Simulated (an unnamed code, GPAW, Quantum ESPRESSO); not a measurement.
# Monolayer T-TaS2: surface electronic structure, part 3 of 9

Aim: the bands that angle-resolved photoemission would see on monolayer T-TaS2, and the vacuum level. The plain 1×1 cell leaves out the charge-density wave that the real sheet forms. Spin–orbit coupling is left out of the bands unless a step names it.

unnamed code, Quantum ESPRESSO 7.5 and GPAW 26.7.0; DFT, LDA, plane-wave PAW, default files, scalar-relativistic (the session's first sound run).

So far, work function, upper face (eV): step 3 (relaxing the atoms) 5.10.

**4. Bands by layer (continued)**

A(k,E), middle over k along the path and E. Zero: Fermi level.

Ten even steps from '_' (0.01 eV⁻¹) to '@' (3.39 eV⁻¹), each cell a mean:
```
::::________..::..::--==++++--::::::----..______..::::..--::
__..--::::..::--==--::..__..::::::::::________::..__..::____
____--**##++..__________________..________::++**++++--______
__----____::--________________________..##@@********%%**..__
==::________..--..________________::**%%--__________..++%%++
@@##--..________--::__________..++**::__________________::%%
__::++**++--------====..__..++++..____________________..--__
________::--==------++@@@@@@==..____________________..::____
______________________..--....::--::______________..::______
______________________........____..--::..______....________
____________________::______....________..::::::____________
________________....__________....::::......________________
________________::......__......______..________..__________
____..______..::..______________..________........::......__
++--::....::..__..::::::--::::::--::::......________..::--++
__..::==--____..__..--======--..________::--::::::::--::..__
____..__..::..__..::..______..::::....::..__..::::......____
::::..::::--++==..______________..::::........______......::
..........____..--..__________..--::::::________________....
__________________..----------::________....__________..____
____________________________________________........________
____________________________________________________________
```
Columns: k along the path (Å⁻¹) from 0 to 3.02; rows upwards: E (eV) from -7.7 to 4.47.

Peaks of A(k,E) at the labelled points: for each region the eleven nearest the zero at most, each over 6 % of that point's highest, and the highest may be left out; weight and spread sum the levels within three half widths or 0.3 eV, so near peaks share levels. Peaks of the spectral function, the first 40 of 55 rows:

```
point  weight on  E (eV)  A (1/eV)  weight near the peak  rms spread of levels (eV)
    K      total   -5.48     15.07                     6                      0.064
    K      total   -3.62     15.14                     6                      0.062
    K      total    1.68     15.55                     6                      0.056
    K        top   -5.48     4.139                 1.699                      0.065
    K        top   -3.62     4.436                 1.866                      0.065
    K        top    1.68     2.312                 0.789                      0.041
    K     middle   -5.46     2.555                 0.904                      0.052
    K     middle   -3.64     3.802                 1.246                      0.034
    K     middle    1.68     8.036                 3.199                      0.057
    Γ      total   -6.48     6.396                     2                          0
    Γ      total   -3.86      12.8                     4                          0
    Γ      total   -2.74     6.516                     2                          0
    Γ      total   -0.52     13.07                     4                          0
    Γ      total    0.14     15.11                     6                       0.07
    Γ      total    4.24     13.49                     4                          0
    Γ      total    4.58     8.469                     4                      0.121
    Γ        top   -6.48     1.526                 0.477                          0
    Γ        top   -3.86     2.091                  0.65                          0
    Γ        top   -2.74      1.95                 0.604                          0
    Γ        top   -0.52      4.79                 1.498                          0
    Γ        top    0.26     1.831                  0.75                      0.072
    Γ        top    4.24     3.941                  1.16                          0
    Γ        top    4.58     2.845                 1.388                      0.121
    Γ     middle   -6.48     2.497                 0.782                          0
    Γ     middle   -3.86      5.12                 1.606                          0
    Γ     middle   -2.74     0.809                 0.237                          0
    Γ     middle   -0.52     0.658                 0.147                          0
    Γ     middle    0.14     7.504                 2.702                      0.058
    Γ     middle    4.24     4.175                   1.3                          0
    M      total   -7.04     6.401                     2                          0
    M      total   -4.96     6.681                     2                          0
    M      total    -4.5     6.876                     2                          0
    M      total   -3.92     6.663                     2                          0
    M      total    -2.8      6.54                     2                          0
    M      total   -1.82     6.612                     2                          0
    M      total   -1.24     6.611                     2                          0
    M      total    2.76     6.569                     2                          0
    M      total    3.38     6.638                     2                          0
    M        top   -7.04     1.662                 0.519                          0
    M        top   -4.96     2.338                 0.712                          0
```

The DOS has structure finer than the step of the table below, so its rows give means over 1 eV, whole bins alone (the curve runs from -16.7 to 5.33 eV). Peaks (eV: height): total -13.3: 5.02, -5.3: 3.80, -4.3: 3.81, -3.9: 5.86; S 3p -5.3: 2.68, -3.9: 3.68, -2.8: 2.76, -2.5: 2.64; Ta 5d -3.9: 1.87, 1.8: 1.83, 2.5: 2.28, 3.0: 1.82; S 3s -13.3: 3.95; Ta 6p* 3.8: 0.391.

* holds the states left over by the projection beside any projected weight of its own. DOS against E, zero at the Fermi level; means over each step; values in states/eV/cell:

```
E (eV)  total     S 3p    Ta 5d     S 3s   Ta 6p*    Ta 6s
   -16      0        0        0        0        0        0
   -15  0.207  0.00562   2.3e-4    0.118   7.3e-4   0.0819
   -14  0.664   0.0259   0.0283    0.440  0.00622    0.162
   -13   3.02   0.0543    0.422     2.42   0.0310   0.0836
   -12  0.111  0.00181  0.00413    0.102  0.00170   7.1e-4
   -11      0        0        0        0        0        0
   -10      0        0        0        0        0        0
    -9      0        0        0        0        0        0
    -8      0        0        0        0        0        0
    -7  0.386    0.218    0.109  0.00816  0.00496   0.0466
    -6   1.53    0.880    0.426   0.0875   0.0237    0.117
    -5   2.53     1.72    0.639   0.0623   0.0583   0.0543
    -4   3.49     2.19     1.08    0.130   0.0625   0.0291
    -3   2.15     1.68    0.329   0.0669   0.0551   0.0169
    -2   1.72     1.43    0.222   0.0250   0.0380  0.00485
    -1  0.712    0.312    0.362   0.0141   0.0179  0.00576
     0   1.23    0.383    0.795   0.0105   0.0405  0.00499
     1   1.40    0.508    0.828  0.00309   0.0484  0.00945
     2   1.47    0.325     1.05  0.00489   0.0543   0.0270
     3   1.65    0.223     1.27   0.0151   0.0743   0.0684
     4   2.17    0.742     1.03   0.0844    0.303   0.0135
```

This run's widths, added to any smearing of the DOS itself: Gaussian 0.1 eV, Lorentzian 0.05 eV plus 0.03 an eV of depth. Intensity against binding energy, zero at the Fermi level; values in % of the maximum within 13 eV:

```
binding energy (eV)  21.2 eV  40.8 eV  1486.7 eV  5950 eV  8047.8 eV
                 -1    0.448    0.469      0.494    0.439      0.405
                  0     21.1     23.5       20.3     20.0       18.2
                  1     20.9     22.4       20.4     19.1       17.4
                  2     25.8     20.2       24.9     14.9       13.0
                  3     25.1     21.3       25.6     17.7       15.9
                  4     85.2     84.8       85.7     72.4       65.7
                  5     46.1     43.7       47.3     38.6       35.4
                  6     28.6     28.7       30.9     28.2       26.7
                  7     9.15     9.23       9.70     9.08       8.69
                  8    0.906     1.05       1.33     1.26       1.21
                  9    0.426    0.657       1.04     1.05       1.03
                 10    0.259    0.671       1.32     1.41       1.40
                 11    0.177     1.10       2.54     2.77       2.78
                 12        -     4.05       10.5     11.6       11.6
                 13        -     40.4       94.7      104        104
                 14        -     8.66       24.8     29.2       30.2
                 15        -     2.20       7.22     8.96       9.48
                 16        -    0.627       1.65     1.91       1.96
```

Maxima picked by a test of local sharpness, so broad peaks and shoulders can be missing; peaks within 0.45 eV of a curve's cut are left out. Valence peaks, by row, the first 40 of 52 rows:

```
photon energy (eV)  binding energy (eV)  height (% of the maximum within 13 eV)  main shell  its share (%)
              21.2                 6.05                                   28.96       Ta 5d          68.35
              21.2                 5.25                                   60.65       Ta 5d          62.07
              21.2                  4.7                                   45.28       Ta 5d          68.13
              21.2                 4.25                                      65       Ta 5d          68.31
              21.2                  3.9                                     100       Ta 5d          70.02
              21.2                  2.5                                   48.67        S 3p          50.98
              21.2                  1.9                                   26.97        S 3p          63.15
              21.2                 1.05                                   22.45       Ta 5d          83.02
              21.2                 0.55                                   44.94       Ta 5d           85.1
              21.2                  0.1                                   32.26       Ta 5d          91.64
              40.8                13.15                                   44.75       Ta 5d          54.23
              40.8                 6.05                                   29.09       Ta 5d          79.32
              40.8                  5.3                                   57.96       Ta 5d          76.87
              40.8                  4.7                                   44.63       Ta 5d          80.51
              40.8                 4.25                                   64.69       Ta 5d          79.92
              40.8                  3.9                                     100       Ta 5d          81.51
              40.8                  2.5                                   42.65       Ta 5d          64.71
              40.8                  1.9                                   21.34       Ta 5d          53.73
              40.8                 1.05                                   24.04       Ta 5d          90.26
              40.8                 0.55                                   48.54       Ta 5d           91.7
              40.8                  0.1                                    36.1       Ta 5d          95.35
              1487                13.15                                   103.2        S 3s          79.53
              1487                 6.05                                   31.31       Ta 5d          59.72
              1487                 5.25                                   60.64       Ta 5d           58.6
              1487                  4.7                                   44.86       Ta 5d          64.91
              1487                 4.25                                   66.54       Ta 5d          62.98
              1487                  3.9                                     100       Ta 5d          66.06
              1487                  2.5                                    49.2        S 3p           46.9
              1487                  1.9                                   25.78        S 3p          61.42
              1487                 1.05                                    21.9       Ta 5d          80.32
              1487                 0.55                                   43.25       Ta 5d          83.42
              1487                  0.1                                   31.02       Ta 5d          89.92
              5950                13.15                                   113.7        S 3s          79.63
              5950                 6.05                                   28.57       Ta 5d          67.87
              5950                  5.3                                   49.19       Ta 5d          76.13
              5950                 4.25                                   56.59       Ta 5d          76.79
              5950                  3.9                                   84.87       Ta 5d          80.72
              5950                  2.5                                    35.3       Ta 5d          65.73
              5950                  1.9                                   15.61       Ta 5d          61.76
              5950                  1.1                                   20.47       Ta 5d          89.21
```

From the Fermi level. The planar mean, electrostatic potential by z:

z (Å), planar mean, electrostatic potential (eV) and a bar from the least value:
```
      0.0        5.2 ##############################
      0.5        5.2 ##############################
      1.0        5.2 ##############################
      1.5        5.2 ##############################
      2.0        5.2 ##############################
      2.5        5.2 ##############################
      3.0        5.2 ##############################
      3.5        5.2 ##############################
      4.0        5.2 ##############################
      4.5        5.2 ##############################
      5.0        5.2 ##############################
      5.5        5.2 ##############################
      6.0        4.8 #############################
      6.5        3.2 ###########################
      7.0       -3.5 ##################
      7.5       -7.7 #############
      8.0       -7.7 #############
      8.5      -10.7 #########
      9.0      -17.1 
      9.5      -11.6 #######
     10.0       -7.5 #############
     10.5       -7.8 #############
     11.0       -4.3 #################
     11.5        2.8 ###########################
     12.0        4.8 #############################
     12.5        5.1 ##############################
     13.0        5.2 ##############################
     13.5        5.2 ##############################
     14.0        5.2 ##############################
     14.5        5.2 ##############################
     15.0        5.2 ##############################
     15.5        5.2 ##############################
     16.0        5.2 ##############################
     16.5        5.2 ##############################
     17.0        5.2 ##############################
     17.5        5.2 ##############################
```

The intensity has structure finer than the step of the table below, so its rows give means over 1 eV, whole bins alone (the curve runs from -16.7 to 1.43 eV). Peaks (eV: height): S K-beta -3.9: 99.9; S K-beta, E along x -5.2: 86.0, -3.8: 99.1; S K-beta, E along y -5.2: 86.0, -3.8: 99.1; S K-beta, E along z -4.2: 108, -2.7: 115; S L2,3 -13.2: 99.5.

Shapes are the site's partial DOS without matrix elements, which overweights lines from ligand s bands. Table of intensity by emission energy less the core level's binding energy, zero at the Fermi level; means over each step; values in % of the unpolarised maximum:

```
emission energy less the core level's binding energy (eV)  S K-beta  S K-beta, E along x  S K-beta, E along y  S K-beta, E along z  S L2,3  Ta L-beta5
                                                      -16     0.511                0.481                0.481                0.572    1.84        13.2
                                                      -15     0.914                0.800                0.800                 1.14    8.49        17.6
                                                      -14      1.79                 1.63                 1.63                 2.10    32.1        22.6
                                                      -13      2.33                 2.10                 2.10                 2.78    83.1        25.8
                                                      -12      1.44                 1.32                 1.32                 1.68    17.6        26.1
                                                      -11      1.34                 1.33                 1.33                 1.34    2.76        25.9
                                                      -10      1.77                 1.81                 1.81                 1.68    1.19        28.1
                                                       -9      2.75                 2.88                 2.88                 2.49   0.690        34.1
                                                       -8      5.56                 6.09                 6.09                 4.48   0.504        45.0
                                                       -7      18.9                 21.8                 21.8                 12.9    1.01        61.1
                                                       -6      48.8                 51.6                 51.6                 43.3    3.87        79.7
                                                       -5      78.6                 79.5                 79.5                 76.7    3.78        94.5
                                                       -4      93.3                 89.8                 89.8                  100    5.84        99.4
                                                       -3      85.5                 79.2                 79.2                 98.0    3.48        92.7
                                                       -2      67.7                 63.0                 63.0                 76.9    1.50        80.7
                                                       -1      26.4                 26.4                 26.4                 26.3   0.788        68.3
                                                        0      12.5                 11.3                 11.3                 14.5   0.415        54.6
```

The spectra weight each projected shell by its atomic cross section (Dirac–Hartree–Slater) and angular factor, for linear light with the analyser at 54.7° from the polarisation. Broadening, on top of any smearing of the DOS itself: a Gaussian of 0.1 eV and a Lorentzian of 0.05 eV plus 0.03 times the binding energy (full widths), Fermi edge at 20 K. Each atom is damped by exp[−depth/(λ cos θ)], θ = 0° from the normal, λ from the universal curve. The files freeze Ta 4f, so the spectra stop above those lines. Curves are cut 10 eV under the photon energy, above any shell that the free atom's threshold puts out of reach, or at the lower edge of the window: 11.2 eV at 21.2 eV, 16.7 eV at 40.8 eV, 16.7 eV at 1486.7 eV, 16.7 eV at 5950 eV and 16.7 eV at 8047.8 eV. A star in tables and legends marks shells that hold the states left over by the projection (1.1 % of the filled ones), a stand-in for orbitals that the files don't project on. Dipole terms alone, which is rough above 3 keV; no background, satellites or final-state effects.

How the area divides among the shells (%):

```
shell  21.2 eV  40.8 eV  1486.7 eV  5950 eV  8047.8 eV
 S 3s      0.0     10.3       32.2     38.0       40.3
 S 3p     34.2     16.6       20.8      7.1        5.7
Ta 6s      0.0      0.1        1.3      3.9        5.3
Ta 5d     65.6     72.9       45.4     50.3       47.9
```

Run time: 5.5 s on 4 threads of Intel Xeon Platinum 8375C at 2.90GHz (Ice Lake), shared host (unnamed code, SCF, states at listed k-points, fields at the nuclei and DOS, LDA, spin-polarised, TaS2, 3 atoms, k-mesh 12×12×1, cutoff 420 eV).

[end of part 3 of 9]

[Logs are printed without paths, hosts, clocks, repeated set-up lines and the standing remarks that a program may print on its own settings, such as how far it seeks lower states.]

[Hosts, paths, dates, database ids (printed as entryN), source tags and the programs' standing remarks are cut or masked in the printed files.]

[Maps of the electrostatic potential energy from the unnamed code leave out the sawtooth potential of an applied field or a dipole correction, so their vacuum need not be flat; work functions include it.]
